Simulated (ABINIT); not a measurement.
# InP (F-43m): a self-consistent loop beyond G0W0, cycle by cycle, part 2 of 2

Wanted: G0W0 and self-consistent gaps of InP (F-43m), with the cost of the cycles.

ABINIT 10.8.3; PBE and many-body steps on it, plane waves. Known limits of the many-body steps: not at the basis limit; no spin-orbit coupling.

So far. Step 3 (Screening, 6×6×6 mesh, 144 bands, screening to 163.3 eV): Local fields lower ε∞ by 6 %. Step 4 (G0W0): The gap on the mesh goes from 0.71 eV to 1.39 eV, a correction of +0.68 eV.

The database entry behind the starting cell differs from later determinations by our own check (0.1 to 0.3 % short, probably kX units), so it need not match the best structure at ambient conditions.

**5. evGW0, cycle 1**

This step: evGW0 on PBE, plane waves, norm-conserving pseudopotentials.

Contents of run.abi:

```
acell 3*1.0 Angstrom
rprim 
  0.000000000000 2.930500000000 2.930500000000
  2.930500000000 -0.000000000000 2.930500000000
  2.930500000000 2.930500000000 0.000000000000
ntypat 2
znucl 49 15
natom 2
typat 1 2
xred 
  0.000000000000 0.000000000000 0.000000000000
  0.250000000000 0.250000000000 0.250000000000
pp_dirpath "pseudos"
pseudos "In.upf, P.upf"
ecut 33
ngkpt 6 6 6
nshiftk 1
shiftk 0 0 0
kptopt 1
chksymbreak 0
istwfk *1
occopt 1
irdwfk 1
optdriver 4
nband 144
gwcalctyp 10
ecutsigx 33
symsigma 1
nkptgw 16
kptgw 
  0.0000000000 0.0000000000 0.0000000000
  0.1666666667 0.0000000000 0.0000000000
  0.3333333333 0.0000000000 0.0000000000
  0.5000000000 0.0000000000 0.0000000000
  0.1666666667 0.1666666667 0.0000000000
  0.3333333333 0.1666666667 0.0000000000
  0.5000000000 0.1666666667 0.0000000000
  -0.3333333333 0.1666666667 0.0000000000
  -0.1666666667 0.1666666667 0.0000000000
  0.3333333333 0.3333333333 0.0000000000
  0.5000000000 0.3333333333 0.0000000000
  -0.3333333333 0.3333333333 0.0000000000
  0.5000000000 0.5000000000 0.0000000000
  0.5000000000 0.3333333333 0.1666666667
  -0.3333333333 0.3333333333 0.1666666667
  -0.3333333333 0.5000000000 0.1666666667
bdgw 
  11 23
  11 23
  11 23
  11 23
  11 23
  11 23
  11 23
  11 23
  11 23
  11 23
  11 23
  11 23
  11 23
  11 23
  11 23
  11 23
ecuteps 6
irdscr 1
ppmodel 1
indata_prefix "in"
outdata_prefix "out"
tmpdata_prefix "tmp"
```

Run with:

```console
OMP_NUM_THREADS=1 mpirun -n 8 abinit run.abi > log
```

What it wrote:

```text
.Version 10.8.3 of ABINIT. v10.8.2 released Aug 2026.

 Symmetries : space group F-4 3 m (#216); Bravais cF (face-center cubic)
[... echo of the input left out ...]
== DATASET  1 ==================================================================
-   mpi_nproc: 8, omp_nthreads: 1 (-1 if OMP is not activated)

--- !DatasetInfo
iteration_state: {dtset: 1, }
dimensions: {natom: 2, nkpt: 16, mband: 144, nsppol: 1, nspinor: 1, nspden: 1, mpw: 3119, }
cutoff_energies: {ecut:  33.0, pawecutdg:  -1.0, }
electrons: {nelect:   2.60000000E+01, charge:   0.00000000E+00, occopt:   1.00000000E+00, tsmear:   1.00000000E-02, }

 SIGMA: Calculation of the GW corrections

 Based on a program developped by R.W. Godby, V. Olevano, G. Onida, and L. Reining.
 Incorporated in ABINIT by V. Olevano, G.-M. Rignanese, and M. Torrent.
.Using double precision arithmetic ; gwpc =  8

[... cell and pseudopotentials left out ...]
--------------------------------------------------------------------------------

 ==== K-mesh for the wavefunctions ====
 Number of points in the irreducible wedge :    16
[... list of points left out ...]
 Together with 24 symmetry operations and time-reversal symmetry
 yields   216 points in the full Brillouin Zone.

 ==== Q-mesh for screening function ====
 Number of points in the irreducible wedge :    16
[... list of points left out ...]
 Together with 24 symmetry operations and time-reversal symmetry
 yields   216 points in the full Brillouin Zone.

 vcoul_init : cutoff-mode = AUXILIARY_FUNCTION
 q-points for optical limit:   1
     1)      0.000010    0.000020    0.000030
 setmesh: FFT mesh size selected  =    45x   45x   45
          total number of points  =        91125

 Number of electrons calculated from density =   26.0000; Expected =   26.0000
[...]
spin       : 1
KS_gap     :    5.733
QP_gap     :    6.587
Delta_QP_KS:    0.854
data: !SigmaeeData |
     Band     E_DFT   <VxcDFT>   E(N-1)  <Hhartree>   SigX  SigC[E(N-1)]    Z     dSigC/dE  Sig[E(N)]  DeltaE  E(N)_pert E(N)_diago
[...]
--- !SelfEnergy_ee
iteration_state: {dtset: 1, }
kpoint     : [  -0.333,    0.500,    0.167, ]
spin       : 1
KS_gap     :    6.064
QP_gap     :    6.734
Delta_QP_KS:    0.671
data: !SigmaeeData |
     Band     E_DFT   <VxcDFT>   E(N-1)  <Hhartree>   SigX  SigC[E(N-1)]    Z     dSigC/dE  Sig[E(N)]  DeltaE  E(N)_pert E(N)_diago
[...]
22    19.776    -9.134    19.776    28.910    -2.833    -6.486     0.730    -0.370    -9.269    -0.135    19.641    19.591
       23    20.903   -10.964    20.903    31.866    -4.046    -7.077     0.700    -0.429   -11.075    -0.111    20.791    20.743

 New Fermi energy :        1.812977E-01 Ha ,    4.933361E+00 eV

 === QP Band Gaps ===
  >>>> For spin  1
   Minimum direct gap =   1.5862 [eV], located at k-point      :   0.0000  0.0000  0.0000
   Fundamental gap    =   1.5862 [eV], Top of valence bands at :   0.0000  0.0000  0.0000
                                       Bottom of conduction at :   0.0000  0.0000  0.0000

 writing QP data on file : out_QPS

 Convergence of QP corrections
 >>>>> For spin  1 <<<<<
.  kptgw no:  1; Maximum DeltaE = ( -11.332  -0.000) for band index:  1
.  kptgw no:  2; Maximum DeltaE = (   0.150   0.000) for band index:  2
.  kptgw no:  3; Maximum DeltaE = (   0.030  -0.000) for band index:  1
[...]
.  kptgw no: 15; Maximum DeltaE = (  -0.006  -0.000) for band index:  2
.  kptgw no: 16; Maximum DeltaE = (  -0.061  -0.000) for band index:  2

== END DATASET(S) ==============================================================
================================================================================

 -outvars: echo values of variables after computation  --------
           etotal      0.0000000000E+00
            nband         144
             nkpt          16
          spgroup         216
 [... the other variables as echoed above ...]

 Calculation completed.
```

Wall time 20 min (8 MPI ranks of Intel Xeon Platinum 8488C (Sapphire Rapids), shared host); peak memory 4.7 GiB.

Numbers from this step:

```yaml
quasiparticle_gap_on_the_mesh: 1.586 eV
gap_of_the_density_functional_on_the_mesh: 0.7091 eV
k_of_the_valence_top: 0, 0, 0
k_of_the_conduction_bottom: 0, 0, 0
z_at_the_valence_top: 0.776
z_at_the_conduction_bottom: 0.792
least_direct_quasiparticle_gap_on_the_computed_points: 1.586 eV
```

Against G0W0 in ABINIT (6×6×6 mesh, 144 bands, screening to 163.3 eV, Godby-Needs plasmon pole), the gap moves by +0.196 eV. This first cycle still uses the starting levels; it takes the full correction, at all points of the mesh, and its linearised value is 1.390 eV.

**6. evGW0, cycle 2**

The corrected levels of the last cycle go back in.

run.abi: that of step 5 with these lines changed.

```diff
@@ -66,2 +66,3 @@
 ppmodel 1
+irdqps 1
 indata_prefix "in"
```

What it wrote:

```text
.Version 10.8.3 of ABINIT. v10.8.2 released Aug 2026.

 Symmetries : space group F-4 3 m (#216); Bravais cF (face-center cubic)
[... echo of the input left out ...]
== DATASET  1 ==================================================================
-   mpi_nproc: 8, omp_nthreads: 1 (-1 if OMP is not activated)

--- !DatasetInfo
iteration_state: {dtset: 1, }
dimensions: {natom: 2, nkpt: 16, mband: 144, nsppol: 1, nspinor: 1, nspden: 1, mpw: 3119, }
cutoff_energies: {ecut:  33.0, pawecutdg:  -1.0, }
[...]
.  kptgw no:  3; Maximum DeltaE = (  -0.032  -0.000) for band index:  1
[...]
.  kptgw no: 15; Maximum DeltaE = (  -0.015  -0.000) for band index:  2
.  kptgw no: 16; Maximum DeltaE = (  -0.003   0.000) for band index:  2

== END DATASET(S) ==============================================================
================================================================================

 -outvars: echo values of variables after computation  --------
           etotal      0.0000000000E+00
            nband         144
             nkpt          16
          spgroup         216
 [... the other variables as echoed above ...]

 Calculation completed.
```

Run time: 18 min. Hardware: 8 MPI ranks; peak memory 4.7 GiB.

This step gave:

* quasiparticle gap on the mesh: 1.459 eV
* gap of the density functional on the mesh: 0.7091 eV
* k of the valence top: 0, 0, 0
* k of the conduction bottom: 0, 0, 0
* least direct quasiparticle gap on the computed points: 1.459 eV

Against the cycle before, the gap moves by −0.127 eV.

**7. The runs together**

Times are wall times on 8 MPI ranks of Intel Xeon Platinum 8488C (Sapphire Rapids), shared host, good to a factor of about two. A run's time includes the screening step that it read.

```
           run   mesh  bands  screening cutoff (eV)  DFT gap (eV)  gap on the mesh (eV)  direct (eV)  ε∞ used    time
          G0W0  6×6×6    144                  163.3         0.709                 1.390        1.390    20.34   3 min
evGW0, cycle 1  6×6×6    144                  163.3         0.709                 1.586        1.586    20.34  23 min
evGW0, cycle 2  6×6×6    144                  163.3         0.709                 1.459        1.459    20.34  21 min
```

**8. Summary of results**

```
G0W0           : 1.390 eV
evGW0, cycle 1 : 1.586 eV
evGW0, cycle 2 : 1.459 eV
known limits   : not at the basis limit; no spin-orbit coupling
```

**Reading.** Only the bands that the input lists are updated; the others, empty or deep, keep the functional's energies or take a rigid shift. evGW0 ends at 1.46 eV, +0.07 eV from G0W0, after 2 cycles that took 38 min beside the first screening; the last moved the gap by 0.127 eV, so the loop had not settled. The first cycle of evGW0 takes the full correction, without the factor Z, so it overshoots the one-shot value. Bands and cutoff are finite, so the gap is not at the basis limit. The miss can reach some tenths of an eV and take either sign; the mesh is an error of its own. The many-body steps are scalar-relativistic: spin-orbit coupling is not in them.

[Paths, hosts, dates, memory and timing lines, banners, echoed tables and standing remarks are left out of the program output.]

[Logs are printed without paths, hosts, clocks, repeated set-up lines and the standing remarks that a program may print on its own settings, such as how far it seeks lower states.]

[Runs of the session that timed out or met a known fault of the program may be left out.]

[Hosts, paths, dates, database ids (printed as entryN), source tags and the programs' standing remarks are cut or masked in the printed files.]

[G0W0 gaps are taken among the corrected bands and points alone; a level outside them can change the order at an edge.]

[Where the unnamed code stands beside ABINIT at settings called matched, ABINIT's density can come from a denser mesh and the files from another edition; pairs whose starting gaps differed by over 0.03 eV were left out, so agreement reads better than it is.]
